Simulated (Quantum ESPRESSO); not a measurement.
**Collinear magnetic orders of CrAgSe2 with Quantum ESPRESSO**

Aim: find out which collinear order of CrAgSe2 costs least.

Method: PBE with U = 3.5 eV on Cr d (ortho-atomic projectors); plane waves with GBRV 1.5 PBE potentials, no spin-orbit coupling, in Quantum ESPRESSO 7.5.

This is a report of a sequence of runs, with most program output left out.

## (1) Starting point

Symmetry: R3m, No. 160, trigonal system. The conventional cell has a = 3.682 Å, b = 3.682 Å, c = 21.230 Å, α = 90.00°, β = 90.00°, γ = 120.00°. Nearest to Cr lie 6 Se at 2.46 to 2.59 Å. Ag has 4 Se at 2.46 to 2.85 Å nearest. Nearest to Se lie 1 Ag at 2.46 Å and 3 Cr at 2.59 Å. Nearest to Se lie 3 Cr at 2.46 Å and 3 Ag at 2.85 Å. Farther neighbours and most contacts between anions are not listed.

The cell comes from the Crystallography Open Database.

## (2) Run 1 (ferro +)

The signs are those of the starting moments on the seeded atoms, the atoms that are given a moment.

Contents of pw.in:

```
&CONTROL
  calculation = 'scf'
  prefix = 'pwscf'
  outdir = './tmp'
  pseudo_dir = './pseudo'
  disk_io = 'nowf'
/
&SYSTEM
  ibrav = 0
  celldm(1) = 8
  nat = 4
  ntyp = 3
  ecutwfc = 40
  ecutrho = 280
  nbnd = 33
  occupations = 'smearing'
  smearing = 'fd'
  degauss = 0.00367493
  nspin = 2
  starting_magnetization(1) = 0.2143
  starting_magnetization(2) = 0
  starting_magnetization(3) = 0
/
&ELECTRONS
  conv_thr = 8d-09
  electron_maxstep = 150
  mixing_beta = 0.3
/
ATOMIC_SPECIES
Cr     51.9961 cr_pbe_v1.5.uspp.F.UPF
Ag    107.8682 ag_pbe_v1.4.uspp.F.UPF
Se     78.9710 se_pbe_v1.uspp.F.UPF
CELL_PARAMETERS alat
   0.4348732244295    0.2510741731929    1.6716202344164
  -0.4348732244295    0.2510741731929    1.6716202344164
   0.0000000000000   -0.5021483463858    1.6716202344164
ATOMIC_POSITIONS crystal
Cr      0.0000000000    0.0000000000    0.0000000000
Ag      0.1480000000    0.1480000000    0.1480000000
Se      0.2640000000    0.2640000000    0.2640000000
Se      0.7250000000    0.7250000000    0.7250000000
K_POINTS automatic
8 8 8 0 0 0
HUBBARD {ortho-atomic}
U Cr-3d 3.5000
```

Launch:

```console
> OMP_NUM_THREADS=1 mpirun -n 4 pw.x -nk 4 -in pw.in > pw.out
```

The job ended after 4.5 min (4 MPI ranks of Arm Neoverse V1, shared host; peak memory 0.96 GiB; 18 min of CPU time).

Spin moment in the atom's sphere by atom:

```csv
atom,spin moment in the atom's sphere (μB)
Cr1,3.10
Ag2,-0.03
Se3,-0.19
Se4,-0.12
```

This step gave:

- smearing term TS: 0.002005 eV
- magnetization: 3.001 μB
- absolute magnetization: 3.998 μB
- final state: ferromagnetic

Spin density in the ac plane of the conventional cell at fractional y = 0.000, with atoms of Cr and Ag and Se within 0.2 Å of it.

Ten even steps from '_' (-0.1 e/Å³) to '@' (2.6 e/Å³), each cell a mean:
```
##==..________________..::++
____________________________
____________________________
____________________________
____________________________
____________________________
____________________________
____________________________
____________________________
____________________________
____________________________
____________________________
____________________________
____________________________
____________________________
____________________________
____________________________
____________________________
____________________________
____________________________
____________________________
____________________________
____________________________
@@**::..______________..==%%
```
Columns run along a (3.7 Å), rows up along c (21.2 Å), edges of the conventional cell, whose origin can differ from the input's. Atoms in or near the plane, at fractional coordinates: Cr at (0.00, 0.00), Ag at (0.00, 0.85), Se at (0.00, 0.74), Se at (0.00, 0.28).

Valence density in the ac plane of the conventional cell at fractional y = 0.000, with atoms of Cr and Ag and Se within 0.2 Å of it. It is the smooth field of the valence electrons, not physical close to the nuclei.

Values in e/Å³, 24 rows by 14 columns, each cell a mean:
```
 7  5  2  1  0  0  0  0  0  0  0  1  3  6
 0  0  0  0  0  0  0  0  0  0  0  0  0  0
 3  2  1  0  0  0  0  0  0  0  0  1  1  3
11 12  6  1  0  0  0  0  0  0  1  2  9 12
 2  2  1  0  0  0  0  0  0  0  0  0  1  2
 1  1  1  0  0  0  0  0  0  0  0  1  1  1
 1  1  1  1  0  0  0  0  0  0  0  1  1  1
 0  0  0  0  0  0  0  0  0  0  0  0  0  0
 0  0  0  0  0  0  0  0  0  0  0  0  0  0
 0  0  0  0  0  0  0  0  0  0  0  0  0  0
 0  0  0  0  0  0  0  0  0  0  0  0  0  0
 0  0  0  0  0  0  0  0  0  0  0  0  0  0
 0  0  0  0  0  0  0  0  0  0  0  0  0  0
 0  0  0  0  0  0  0  0  0  0  0  0  0  0
 0  0  0  0  0  0  0  0  0  0  0  0  0  0
 0  0  0  0  0  0  0  0  0  0  0  0  0  0
 1  1  1  0  0  0  0  0  0  0  0  1  1  1
 2  1  1  1  0  0  0  0  0  0  0  1  1  1
 0  0  0  0  0  0  0  0  0  0  0  0  0  0
 0  0  0  0  0  0  0  0  0  0  0  0  0  0
 0  0  0  0  0  0  0  0  0  0  0  0  0  0
 0  0  0  0  0  0  0  0  0  0  0  0  0  0
 0  0  0  0  0  0  0  0  0  0  0  0  0  0
 7  8  3  1  0  0  0  0  0  0  0  1  5  8
```
Columns run along a (3.7 Å), rows up along c (21.2 Å), edges of the conventional cell, whose origin can differ from the input's. Atoms in or near the plane, at fractional coordinates: Cr at (0.00, 0.00), Ag at (0.00, 0.85), Se at (0.00, 0.74), Se at (0.00, 0.28).

## (3) Run 2, typed as antiferro q=(0,0,1/2) +−

The cell is doubled to 8 atoms to hold this order. The wavevector q is in fractions of the reciprocal vectors of the crystal's primitive cell, as the cells of these inputs are built from it; moments change sign between cells as cos(2π q·R).

Contents of pw.in:

```
&CONTROL
  calculation = 'scf'
  prefix = 'pwscf'
  outdir = './tmp'
  pseudo_dir = './pseudo'
  disk_io = 'nowf'
/
&SYSTEM
  ibrav = 0
  celldm(1) = 8
  nat = 8
  ntyp = 4
  ecutwfc = 40
  ecutrho = 280
  nbnd = 58
  occupations = 'smearing'
  smearing = 'fd'
  degauss = 0.00367493
  nspin = 2
  starting_magnetization(1) = 0.2143
  starting_magnetization(2) = -0.2143
  starting_magnetization(3) = 0
  starting_magnetization(4) = 0
/
&ELECTRONS
  conv_thr = 1.6d-08
  electron_maxstep = 150
  mixing_beta = 0.3
/
ATOMIC_SPECIES
Cr1    51.9961 cr_pbe_v1.5.uspp.F.UPF
Cr2    51.9961 cr_pbe_v1.5.uspp.F.UPF
Ag    107.8682 ag_pbe_v1.4.uspp.F.UPF
Se     78.9710 se_pbe_v1.uspp.F.UPF
CELL_PARAMETERS alat
   0.4348732244295    0.2510741731929    1.6716202344164
  -0.4348732244295    0.2510741731929    1.6716202344164
   0.0000000000000   -1.0042966927716    3.3432404688328
ATOMIC_POSITIONS crystal
Cr1     0.0000000000    0.0000000000    0.0000000000
Cr2     0.0000000000    0.0000000000    0.5000000000
Ag      0.1480000000    0.1480000000    0.0740000000
Ag      0.1480000000    0.1480000000    0.5740000000
Se      0.2640000000    0.2640000000    0.1320000000
Se      0.2640000000    0.2640000000    0.6320000000
Se      0.7250000000    0.7250000000    0.3625000000
Se      0.7250000000    0.7250000000    0.8625000000
K_POINTS automatic
8 8 4 0 0 0
HUBBARD {ortho-atomic}
U Cr1-3d 3.5000
U Cr2-3d 3.5000
```

It took 23 min on 4 MPI ranks; peak memory 2 GiB; 1.5 h of CPU time.

Spin moment in the atom's sphere by atom:

```csv
atom,spin moment in the atom's sphere (μB)
Cr1,3.04
Cr2,-3.04
Ag3,0.00
Ag4,0.00
Se5,-0.06
Se6,0.06
Se7,0.04
Se8,-0.04
```

This step gave:

```yaml
smearing_term_ts: 0.001055 eV
magnetization: 0 μB
absolute_magnetization: 7.561 μB
final_state: antiferromagnetic
```

Spin density in the ac plane at fractional y = 0.000, with atoms of Cr within 0.2 Å of it.

Values in e/Å³, 13 rows by 16 columns, each cell a mean:
```
 1.8  1.8  0.7  0.1  0.0  0.0  0.0  0.0  0.0  0.0  0.0  0.0  0.0  0.0  0.1  0.7
 0.0  0.1  0.2  0.2  0.1  0.0  0.0  0.0  0.0  0.0  0.0  0.0  0.0  0.0  0.0  0.0
 0.0  0.0  0.0  0.0  0.0  0.0  0.0  0.0  0.0  0.0  0.0  0.0  0.0  0.0  0.0  0.0
 0.0  0.0  0.0  0.0  0.0  0.0  0.0  0.0  0.0  0.0  0.0  0.0  0.0  0.0  0.0  0.0
 0.0  0.0  0.0  0.0  0.0  0.0  0.0  0.0  0.0  0.0  0.0 -0.1 -0.1 -0.1  0.0  0.0
-0.2  0.0  0.0  0.0  0.0  0.0  0.0  0.0  0.0  0.0  0.0  0.0 -0.2 -0.6 -1.2 -0.8
-2.9 -1.4 -0.2  0.0  0.0  0.0  0.0  0.0  0.0  0.0  0.0  0.0  0.0 -0.1 -0.7 -2.4
-0.3 -0.8 -0.7 -0.3 -0.1  0.0  0.0  0.0  0.0  0.0  0.0  0.0  0.0  0.0  0.0 -0.1
 0.0  0.0  0.0 -0.1 -0.1 -0.1  0.0  0.0  0.0  0.0  0.0  0.0  0.0  0.0  0.0  0.0
 0.0  0.0  0.0  0.0  0.0  0.0  0.0  0.0  0.0  0.0  0.0  0.0  0.0  0.0  0.0  0.0
 0.0  0.0  0.0  0.0  0.0  0.0  0.0  0.0  0.0  0.0  0.0  0.0  0.0  0.0  0.0  0.0
 0.0  0.0  0.0  0.0  0.0  0.0  0.0  0.0  0.0  0.0  0.0  0.1  0.2  0.4  0.2  0.1
 1.6  0.3  0.0  0.0  0.0  0.0  0.0  0.0  0.0  0.0  0.0  0.0  0.1  0.4  1.6  2.4
```
Columns run along a (7.4 Å), rows up along c (14.8 Å). Atoms in or near the plane, at fractional coordinates: Cr at (0.00, 0.00), Cr at (0.00, 0.50).

Valence density in the ac plane at fractional y = 0.000, with atoms of Cr within 0.2 Å of it. It is the smooth field of the valence electrons, not physical close to the nuclei.

Ten steps, logarithmic in the rise over the least value, from '0' (0 e/Å³) to '9' (14 e/Å³), each cell a mean:
```
998421122221000000148
478742222211100000001
123443222222100000000
012222222333221000000
011222211223332110000
111223322112333221111
432123333211123322123
466532233332112222212
257885322333222232211
114789742222222245532
411247874211111236897
973112455321001112699
998421122321000000148
478742222211100000002
123443222222100000000
012222222333221000000
011222211223332110000
111223322112333221111
432222333211123322123
466532233332112222212
257886322333222232211
114789742222222245532
411247874211112236897
973112455421001112699
```
Columns run along a (7.4 Å), rows up along c (14.8 Å). Atoms in or near the plane, at fractional coordinates: Cr at (0.00, 0.00), Cr at (0.00, 0.50).

## (4) Run 3 (no spin polarisation)

Contents of pw.in:

```
&CONTROL
  calculation = 'scf'
  prefix = 'pwscf'
  outdir = './tmp'
  pseudo_dir = './pseudo'
  disk_io = 'nowf'
/
&SYSTEM
  ibrav = 0
  celldm(1) = 8
  nat = 4
  ntyp = 3
  ecutwfc = 40
  ecutrho = 280
  nbnd = 31
  occupations = 'smearing'
  smearing = 'fd'
  degauss = 0.00367493
/
&ELECTRONS
  conv_thr = 8d-09
  electron_maxstep = 150
  mixing_beta = 0.3
/
ATOMIC_SPECIES
Cr     51.9961 cr_pbe_v1.5.uspp.F.UPF
Ag    107.8682 ag_pbe_v1.4.uspp.F.UPF
Se     78.9710 se_pbe_v1.uspp.F.UPF
CELL_PARAMETERS alat
   0.4348732244295    0.2510741731929    1.6716202344164
  -0.4348732244295    0.2510741731929    1.6716202344164
   0.0000000000000   -0.5021483463858    1.6716202344164
ATOMIC_POSITIONS crystal
Cr      0.0000000000    0.0000000000    0.0000000000
Ag      0.1480000000    0.1480000000    0.1480000000
Se      0.2640000000    0.2640000000    0.2640000000
Se      0.7250000000    0.7250000000    0.7250000000
K_POINTS automatic
8 8 8 0 0 0
HUBBARD {ortho-atomic}
U Cr-3d 3.5000
```

It took 2.5 min on 4 MPI ranks; peak memory 0.58 GiB.

Numbers from this step:

```
smearing term TS : 0.07253 eV
final state      : non-magnetic (no spin polarisation)
```

## (5) An input with a fault

As a test, an input with a fault in it is run.

Contents of pw.in:

```
&CONTROL
  calculation = 'scf'
  prefix = 'pwscf'
  outdir = './tmp'
  pseudo_dir = './pseudo'
  disk_io = 'nowf'
/
&SYSTEM
  ibrav = 0
  nat = 4
  ntyp = 3
  ecutwfc = 40
  ecutrho = 280
  nbnd = 33
  occupations = 'smearing'
  smearing = 'fd'
  degauss = 0.00367493
  nspin = 2
  starting_magnetization(1) = 0.2143
  starting_magnetization(2) = 0
  starting_magnetization(3) = 0
/
&ELECTRONS
  conv_thr = 8d-09
  electron_maxstep = 50
  mixing_beta = 0.3
/
ATOMIC_SPECIES
Cr     51.9961 cr_pbe_v1.5.uspp.F.UPF
Ag    107.8682 ag_pbe_v1.4.uspp.F.UPF
Se     78.9710 se_pbe_v1.uspp.F.UPF
CELL_PARAMETERS angstrom
   1.8410000000    1.0629018456    7.0766666667
  -1.8410000000    1.0629018456    7.0766666667
   0.0000000000   -2.1258036912    7.0766666667
ATOMIC_POSITIONS crystal
Cr      0.0000000000    0.0000000000    0.0000000000
Ag      0.1480000000    0.1480000000    0.1480000000
Se      0.2640000000    0.2640000000    0.2640000000
Se      0.7250000000    0.7250000000    0.7250000000
K_POINTS automatic
8 8 8 0 0 0
HUBBARD {ortho-atomic}
U Cr-3d -4.0000
```

Run time: 0.5 s. Hardware: 4 MPI ranks; peak memory 0.14 GiB.

The program refused the input before any cycle.

The program's message: “card_hubbard (2): Unknown case for lda_plus_u_kind...”

The fault put into the input: a negative U.

## (6) Energies of the orders

An order is kept where moments of 0.15 μB or more survive with the typed signs; meshes match where a doubled cell samples the same k points as the first cell.

Orders:

```csv
start,final state,typed order kept,energy over the lowest (meV a seeded atom),largest site moment (μB),net moment (μB a cell of the first run),mesh matched,CPU time (s)
ferro +,ferromagnetic,yes,0,3.097,3.001,yes,1089
"antiferro q=(0,0,1/2) +-",antiferromagnetic,yes,54.99,3.04,0,yes,5562
no spin polarisation,non-magnetic,-,3474,0,0,yes,609.7
```

## (7) Occupations of the corrected shells in the lowest state

Occupations of the Hubbard shells:

```csv
block,type,shell,spin,electrons,occupation numbers
1,Cr,3d,up,3.965,0.524 0.524 0.970 0.974 0.974
1,Cr,3d,down,0.4907,0.038 0.038 0.038 0.189 0.189
```

## (8) Results

```
lowest state found                       : ferromagnetic (from ferro +)
largest site moment                      : 3.10 μB
next state with moments                  : antiferromagnetic, 55.0 meV a seeded atom higher
state without moments (under the same U) : 3474 meV a seeded atom higher
```

In words: Under a U the spinless run pays the Hubbard penalty of a partly filled shell, so its energy overstates what forming the moments gains. This is the lowest of 3 collinear or spinless starts, no proof of the ground state. In another run degenerate orbitals of a corrected shell are partly filled, so under the U its energy may be too high.

[Logs and program files are shortened in this print: banners, set-up blocks, solver, clock and traceback lines can be left out without a mark of their own.]

[Logs are printed without paths, hosts, clocks, repeated set-up lines and the standing remarks that a program may print on its own settings, such as how far it seeks lower states.]

[Hosts, paths, dates, database ids (printed as entryN), source tags and the programs' standing remarks are cut or masked in the printed files.]

[Where a cell is said to come from a database of computed structures, the database is the Materials Project.]
